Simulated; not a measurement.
## CeAl3Cu: parallel and opposed starts

A self-consistent run ends on one state, which hangs on the start. Several orders of CeAl3Cu are therefore started and their energies compared.

Method: PBE with U = 6 eV on Ce f; plane-wave spin-polarised DFT, collinear, default PAW files, self-consistent single point.

In doubt: a part-filled 4f shell, where there is one, can sit in one of many states, so energies may not be the lowest and differences between runs may mislead.

## 1. The starting structure

The structure is tetragonal, space group I4mm (No. 107). Conventional cell: a = 4.227 Å, b = 4.227 Å, c = 10.624 Å, α = 90.00°, β = 90.00°, γ = 90.00°. Nearest to Ce lie 12 Al at 3.14 to 3.40 Å and 4 Cu at 3.31 Å. Nearest to Al lie 1 Cu at 2.39 Å and 4 Al at 2.70 Å and 4 Ce at 3.14 Å. Nearest to Al lie 2 Cu at 2.45 Å and 6 Al at 2.70 to 2.99 Å and 4 Ce at 3.39 to 3.40 Å. Nearest to Cu lie 5 Al at 2.39 to 2.45 Å and 4 Ce at 3.31 Å. Farther neighbours are not listed.

Coordinates:

```cif
data_structure
_symmetry_space_group_name_H-M 'P 1'
_symmetry_Int_Tables_number 1
_cell_length_a 6.0949
_cell_length_b 6.0949
_cell_length_c 6.0949
_cell_angle_alpha 139.424
_cell_angle_beta 139.424
_cell_angle_gamma 58.729
_cell_volume 94.89
loop_
_atom_site_label
_atom_site_type_symbol
_atom_site_fract_x
_atom_site_fract_y
_atom_site_fract_z
_atom_site_occupancy
Ce1 Ce 0.98403 0.98403 0.00000 1
Al2 Al 0.39269 0.39269 0.00000 1
Al3 Al 0.23473 0.73473 0.50000 1
Al4 Al 0.73473 0.23473 0.50000 1
Cu5 Cu 0.61810 0.61810 0.00000 1
```

## 2. Run 1 (ferro +)

The density is converged from the given moments; the state reached depends on that start.

All moments start parallel, the simplest order.

Input file input.yaml:

```yaml
crystal:
  lattice:
    - [-2.1133248, 2.1133248, 5.31179503]
    - [2.1133248, -2.1133248, 5.31179503]
    - [2.1133248, 2.1133248, -5.31179503]
  atoms:
    - { symbol: Ce, position: [0.98403421, 0.98403421, 0.0], spin: 1.0 }
    - { symbol: Al, position: [0.39268783, 0.39268783, 0.0] }
    - { symbol: Al, position: [0.23473363, 0.73473363, 0.5] }
    - { symbol: Al, position: [0.73473363, 0.23473363, 0.5] }
    - { symbol: Cu, position: [0.61810068, 0.61810068, 0.0] }
magnetization:
  spin_polarized: true
kpoints:
  mp_grid: { grid: [16, 16, 16] }
hamiltonian:
  xc: pbe
  hubbard: { sites: [{ species: Ce, l: f, u_eff: 6.0 }] }
scf:
  occupations: { method: fermi_dirac, width: 0.1 }
checkpoint:
  write: ground.run
  compress: false
  write_wavefunctions: false
  write_every: 100000
```

The run is started by

```console
> dft run input.yaml --threads 4 --pin off --max-ram 8192MiB --backend cpu --events-out ev --progress --plain --runs-dir out
```

Numbers of over 12 decimals in the logs are rounded to 6 here.

What it wrote:

```text
basis.fft_grid_basis auto: the FFT boxes are laid along the combinations [[1, 0, 1], [0, 1, 1], [0, 0, 1]] of the cell's own vectors, 4.227, 4.227 and 6.095 Å long. The dense box has 30×30×45 points. Along the cell's own vectors, as sized, it would have 45×45×45, 2.25 times as many. Of the 8 symmetry operations that the crystal satisfies within crystal.symmetry.tolerance (time reversal apart; of a slab, those that ke [...]
Ce: projections on atomic orbitals take those of the free atom [Kr 4d10] 4f1 5s2 5p6 5d1 6s2, of charge +0.00 (hamiltonian.pseudopotentials.projection_atoms); the dataset's partial waves leave at most 1.4e-5 of an orbital's norm unspanned inside its sphere
Al: projections on atomic orbitals take those of the free atom [Ne] 3s2 3p1, of charge +0.00 (hamiltonian.pseudopotentials.projection_atoms); the dataset's partial waves leave at most 3.3e-8 of an orbital's norm unspanned inside its sphere
Cu: projections on atomic orbitals take those of the free atom [Ne] 3s2 3p6 3d10 4s1, of charge +0.00 (hamiltonian.pseudopotentials.projection_atoms); the dataset's partial waves leave at most 2.0e-6 of an orbital's norm unspanned inside its sphere
band count auto-derived: 30 (N_el = 40.0; filled up to band 20; 26 by the electrons, moments and atoms)
Engine: dft, aarch64-unknown-linux-gnu
Pseudopotentials: kind: paw
Pseudopotential: Ce, paw, valence charge 12, recommended cutoff 420 eV (normal), Ce.paw
Pseudopotential: Al, paw, valence charge 3, recommended cutoff 420 eV (normal), Al.paw
Pseudopotential: Cu, paw, valence charge 19, recommended cutoff 420 eV (normal), Cu.paw
Functional definition: PBE
  parameter kappa = 0.804
  parameter beta = 0.066725
  exchange = pbe_x(kappa = kappa, mu = beta*pi^2/3)
  correlation = pbe_c(beta = beta)
Crystal: 5 atoms, lattice volume = 94.893 Å³
Basis set: ecut = 420 eV, 1837 PW (Γ), FFT grids on a1+a3, a2+a3, a3
Bands: 36, of which v1, the nominal top of the filled ones, is band 20 counted from 1 (19 counted from 0)
Symmetry: 8 space group operations
Space group: I4mm (ITA 107), of the structure as read, at distance tolerance 4.6e-5 Å
Magnetic group: BNS 107.227 (UNI 887), of the structure as read, at distance tolerance 4.6e-5 Å
k-points: 349 of 4096 (time reversal used)
Non-local potential: Ce, projectors of the file, l = 0: 3, l = 1: 2, l = 2: 2, l = 3: 3
Non-local potential: Al, projectors of the file, l = 0: 2, l = 1: 2, l = 2: 1
Non-local potential: Cu, projectors of the file, l = 0: 3, l = 1: 2, l = 2: 3, l = 3: 1
PAW form: soft (Blöchl's): semilocal exchange-correlation on the pseudo side does not see the compensation charge
PAW one-centre angular grid: Ce, 590 points (default); XC on 64 Gauss nodes
PAW one-centre angular grid: Al, 110 points (default); XC on 64 Gauss nodes
PAW one-centre angular grid: Cu, 590 points (default); XC on 64 Gauss nodes
Initial density: superposition of atomic densities (chi_scale 0.1, normalization cell, long waves kept (reshape's long-wave potential 0.00 eV rms))
Initial wavefunctions: pseudopotential atomic-orbital guess
Functional: x = pbe(κ = 0.804, μ = 0.219515), c = pbe(β = 0.066725)
SCF iter   1: F=—  HF=-14823.779610 eV  |F-HF|=—  |Δ(HF+E_count)|=         —  Δρ=2.34e-1 (↑2.27e-1 ↓2.34e-1)  dr2=1.71e2  dr2_m=4.88e-1  M=1.001 μB ∫|m|=1.059 μB  β_m=0.30  ethr=3.10e-3  ⟨swp⟩=5.7  Hψ=111182  notcnv=0  defer=553
preconditioner: auto → Kerker (q_TF=auto, 2.362 Å⁻¹)  [metal: Δε(μ)=0.000 eV  Ē_g=9.081 eV  σ=0.100 eV  W_gap=0.00  n_scr=22 (ndim 8)  ℏωp=20.9 eV  f_vac=0.001  D(μ)=5.89/eV (n_scr^D=60)]
spin=Collinear: Kerker preconditioning applied to the charge; magnetization (m = ρ↑ − ρ↓) channel mixes plain (no charge-response kernel on spin).
SCF iter   2: F=—  HF=-14826.309948 eV  |F-HF|=—  |Δ(HF+E_count)|=    2.53e0  Δρ=1.23e-1 (↑1.16e-1 ↓1.23e-1)  dr2=2.78e1  dr2_m=2.51e-1  M=1.013 μB ∫|m|=1.039 μB  β_m=0.25  ethr=3.10e-3  ⟨swp⟩=3.9  Hψ=95867  notcnv=0
SCF iter   3: F=—  HF=-14816.461297 eV  |F-HF|=—  |Δ(HF+E_count)|=    9.85e0  Δρ=6.36e-2 (↑5.29e-2 ↓6.36e-2)  dr2=6.22e0  dr2_m=1.91e-1  M=1.016 μB ∫|m|=1.046 μB  β_m=0.45  ethr=3.10e-3  ⟨swp⟩=3.3  Hψ=69712  notcnv=0
SCF iter   4: F=—  HF=-14814.965481 eV  |F-HF|=—  |Δ(HF+E_count)|=    1.50e0  Δρ=2.36e-2 (↑1.41e-2 ↓2.36e-2)  dr2=7.43e-1  dr2_m=5.77e-2  M=1.017 μB ∫|m|=1.058 μB  β_m=0.68  ethr=3.10e-3  ⟨swp⟩=3.2  Hψ=65161  notcnv=0
SCF iter   5: F=—  HF=-14814.893290 eV  |F-HF|=—  |Δ(HF+E_count)|=   7.22e-2  Δρ=1.11e-2 (↑1.11e-2 ↓1.10e-2)  dr2=2.91e-1  dr2_m=8.74e-4  M=1.019 μB ∫|m|=1.066 μB  β_m=0.68  ethr=1.86e-3  ⟨swp⟩=3.0  Hψ=54875  notcnv=0
SCF iter   6: F=—  HF=-14814.872160 eV  |F-HF|=—  |Δ(HF+E_count)|=   2.11e-2  Δρ=6.43e-3 (↑6.43e-3 ↓6.36e-3)  dr2=1.12e-1  dr2_m=4.35e-5  M=1.021 μB ∫|m|=1.068 μB  β_m=0.84  ethr=7.27e-4  ⟨swp⟩=1.9  Hψ=33628  notcnv=0
SCF iter   7: F=—  HF=-14814.862192 eV  |F-HF|=—  |Δ(HF+E_count)|=   9.97e-3  Δρ=2.85e-3 (↑2.85e-3 ↓2.81e-3)  dr2=2.56e-2  dr2_m=2.75e-6  M=1.022 μB ∫|m|=1.069 μB  β_m=0.82  ethr=2.81e-4  ⟨swp⟩=1.3  Hψ=25746  notcnv=0
SCF iter   8: F=—  HF=-14814.860993 eV  |F-HF|=—  |Δ(HF+E_count)|=   1.20e-3  Δρ=1.12e-3 (↑1.10e-3 ↓1.12e-3)  dr2=4.77e-3  dr2_m=5.58e-7  M=1.024 μB ∫|m|=1.071 μB  β_m=0.76  ethr=6.40e-5  ⟨swp⟩=1.1  Hψ=27720  notcnv=0
SCF iter   9: F=—  HF=-14814.861083 eV  |F-HF|=—  |Δ(HF+E_count)|=   9.06e-5  Δρ=3.00e-4 (↑2.66e-4 ↓3.00e-4)  dr2=3.37e-4  dr2_m=6.58e-7  M=1.026 μB ∫|m|=1.072 μB  β_m=0.79  ethr=1.19e-5  ⟨swp⟩=1.3  Hψ=26536  notcnv=0
SCF iter  10: F=—  HF=-14814.861052 eV  |F-HF|=—  |Δ(HF+E_count)|=   3.18e-5  Δρ=2.84e-5 (↑2.84e-5 ↓1.94e-5)  dr2=1.79e-6  dr2_m=7.63e-8  M=1.027 μB ∫|m|=1.072 μB  β_m=0.88  ethr=8.43e-7  ⟨swp⟩=2.1  Hψ=37305  notcnv=0
Initial density: handed on by an earlier stage of this run
SCF iter   1: F=—  HF=-14814.875703 eV  |F-HF|=—  |Δ(HF+E_count)|=         —  Δρ=1.35e-2 (↑1.35e-2 ↓5.89e-4)  dr2=3.45e-2  dr2_m=4.28e-2  M=1.021 μB ∫|m|=1.084 μB  ethr=2.50e-6  ⟨swp⟩=8.0  Hψ=146614  notcnv=0  defer=1254
iteration 1: the SCF starts in the orbital order of the open f shells that the search before it chose, by its bands or by converging an SCF in each of two, with that order's moments; no other order was found more than 0.2 meV higher (one found slightly lower counts as degenerate)
preconditioner: auto → Kerker (q_TF=auto, 2.362 Å⁻¹)  [metal: Δε(μ)=0.007 eV  Ē_g=9.575 eV  σ=0.100 eV  W_gap=0.02  n_scr=22 (ndim 8)  ℏωp=20.9 eV  f_vac=0.001  D(μ)=1.36/eV (n_scr^D=10)]
spin=Collinear: Kerker preconditioning applied to the charge; magnetization (m = ρ↑ − ρ↓) channel mixes plain (no charge-response kernel on spin).
SCF iter   2: F=—  HF=-14814.881421 eV  |F-HF|=—  |Δ(HF+E_count)|=   5.72e-3  Δρ=8.19e-4 (↑5.32e-4 ↓8.19e-4)  dr2=1.83e-3  dr2_m=1.70e-4  M=1.021 μB ∫|m|=1.096 μB  β_m=0.30  ethr=2.50e-6  ⟨swp⟩=3.1  Hψ=71543  notcnv=0  defer=1
SCF iter   3: F=—  HF=-14814.881285 eV  |F-HF|=—  |Δ(HF+E_count)|=   1.36e-4  Δρ=6.18e-4 (↑3.27e-4 ↓6.18e-4)  dr2=8.68e-4  dr2_m=9.32e-5  M=1.021 μB ∫|m|=1.096 μB  β_m=0.57  ethr=2.50e-6  ⟨swp⟩=1.5  Hψ=25573  notcnv=0
SCF iter   4: F=—  HF=-14814.881329 eV  |F-HF|=—  |Δ(HF+E_count)|=   4.42e-5  Δρ=5.02e-4 (↑5.02e-4 ↓4.69e-4)  dr2=6.33e-4  dr2_m=6.36e-6  M=1.020 μB ∫|m|=1.097 μB  β_m=0.42  ethr=2.17e-6  ⟨swp⟩=2.0  Hψ=35529  notcnv=0
SCF iter   5: F=—  HF=-14814.881219 eV  |F-HF|=—  |Δ(HF+E_count)|=   1.10e-4  Δρ=1.04e-4 (↑5.22e-5 ↓1.04e-4)  dr2=1.65e-5  dr2_m=2.53e-6  M=1.020 μB ∫|m|=1.097 μB  β_m=0.62  ethr=1.58e-6  ⟨swp⟩=2.0  Hψ=29242  notcnv=0
SCF iter   6: F=—  HF=-14814.881220 eV  |F-HF|=—  |Δ(HF+E_count)|=   7.03e-7  Δρ=4.11e-5 (↑3.08e-5 ↓4.11e-5)  dr2=3.51e-6  dr2_m=5.62e-8  M=1.020 μB ∫|m|=1.097 μB  β_m=0.81  ethr=4.11e-8  ⟨swp⟩=2.0  Hψ=38133  notcnv=0
SCF iter   7: F=—  HF=-14814.881219 eV  |F-HF|=—  |Δ(HF+E_count)|=   3.41e-7  Δρ=7.28e-6 (↑4.20e-6 ↓7.28e-6)  dr2=1.16e-7  dr2_m=6.16e-9  M=1.020 μB ∫|m|=1.097 μB  β_m=0.91  ethr=8.78e-9  ⟨swp⟩=2.3  Hψ=32475  notcnv=0
SCF iter   8: F=-14814.881219 eV  HF=-14814.881219 eV  |F-HF|=8.76e-8  |Δ(HF+E_count)|=   3.06e-8  Δρ=6.49e-6 (↑6.49e-6 ↓5.37e-6)  dr2=9.43e-8  dr2_m=5.01e-10  M=1.020 μB ∫|m|=1.097 μB  ethr=2.50e-10  ⟨swp⟩=4.1  Hψ=67193  notcnv=0
SCF 1 converged in 8 iterations: F = -14814.881219 eV  dr2 = 9.43e-8
  greatest PAW one-centre occupation: 1.000 electrons in one spin orbital (limit 2), on the Cu atom at site 4 (counted from 0), in its partial waves of l = 0
SCF converged after 18 iterations (10 of them in the search for the orbital order of the open f shells)
Magnetization: 1.0198 μB (20.5099 up, 19.4901 down)
Absolute magnetization: 1.0814 μB (∫|ρ↑−ρ↓|, with the PAW one-centre terms)
Spin contamination: 0.0560 ħ² per cell (⟨S²⟩ above its minimum at these occupations)
Per-site moments (μB) at R_I (Å): [(0.986960, 1.296196), (-0.00261836, 0.987811), (-0.00347938, 1.010533), (-0.00347938, 1.010533), (-0.00285359, 0.987811)]
Free energy (F): -14814.881219 eV
Harris-Foulkes:  -14814.881219 eV  (|F-HF|=8.76e-8)
Internal energy: -14814.838450 eV  (E = F + TS)
E sigma→0 (E₀):  -14814.859834 eV
Entropy (-TS):   -0.042770 eV (-8.554 meV/atom)
Fermi energy:    10.375811 eV
--- Per-component energies (eV) ---
  E_band       = -489.160183
  E_kinetic    = 737.673516
  E_local      = -6698.378422  (includes V_loc(G=0)·N_el)
  E_nonlocal   = 375.965483
  E_hartree    = 2984.209853
  E_xc         = -432.267817
  E_vxc        = -450.548399  (∫ρ·V_xc dr)
  E_hubbard    = 0.178850  (on-site DFT+U / exact-exchange correction)
  E_vhub       = -2.749955  (the Hubbard potential's part of the band-sum identity)
  E_paw        = -8540.031021  (= ΣΔE_a)
  E_vpaw       = -419.573270  (= ΣTr[D̂ρ^β])
  E_aug_tail   = 0.000283  (compensation charges beyond the density's cutoff)
  E_ewald      = -3242.189174
  E_smearing   = -0.042770  (= −TS)
  E_closure    = -0.000000  (closes the sum)
  Σ components = -14814.881219   (vs F -14814.881219, Δ=0.00e0)
--- Band table (eV; the first three rows and the last of 698) ---
  k-point 0 ↑: bands = [... 16 lower, 7.6974, 8.8688, 8.8688, 9.3562, 11.2577, 12.1172, 12.1172, 12.1985, ... 12 higher]
  k-point 1 ↑: bands = [... 16 lower, 7.6838, 8.5183, 8.9914, 9.5847, 11.4028, 11.4710, 12.2272, 12.3199, ... 12 higher]
  k-point 2 ↑: bands = [... 16 lower, 7.6741, 8.0750, 9.1915, 9.6663, 10.4928, 11.9310, 12.3634, 12.8007, ... 12 higher]
  k-point 348 ↓: bands = [... 16 lower, 9.2079, 9.2079, 10.4883, 11.2964, 11.5802, 11.5802, 13.3175, 13.3628, ... 12 higher]
Occupation matrices written to <dir>
```

The job ended after 3 min (4 threads of Arm Neoverse V2, shared host; peak memory 2.4 GiB; 11 min of CPU time).

The column dr2 measures how far the density is from self-consistency, as an energy; F and HF (Harris–Foulkes) agree once it is small.

Site moment by atom:

```tsv
atom	site moment (μB)
Ce1	0.987
Al2	-0.003
Al3	-0.003
Al4	-0.003
Cu5	-0.003
```

The run ends ferromagnetic, with moments up to 0.987 μB.

(Continued in part 2 of 3.)

[Logs and program files are shortened in this print: banners, set-up blocks, solver, clock and traceback lines can be left out without a mark of their own.]

[Logs are printed without paths, hosts, clocks, repeated set-up lines and the standing remarks that a program may print on its own settings, such as how far it seeks lower states.]

[Hosts, paths, dates, database ids (printed as entryN), source tags and the programs' standing remarks are cut or masked in the printed files.]

[Where a cell is said to come from a database of computed structures, the database is the Materials Project.]
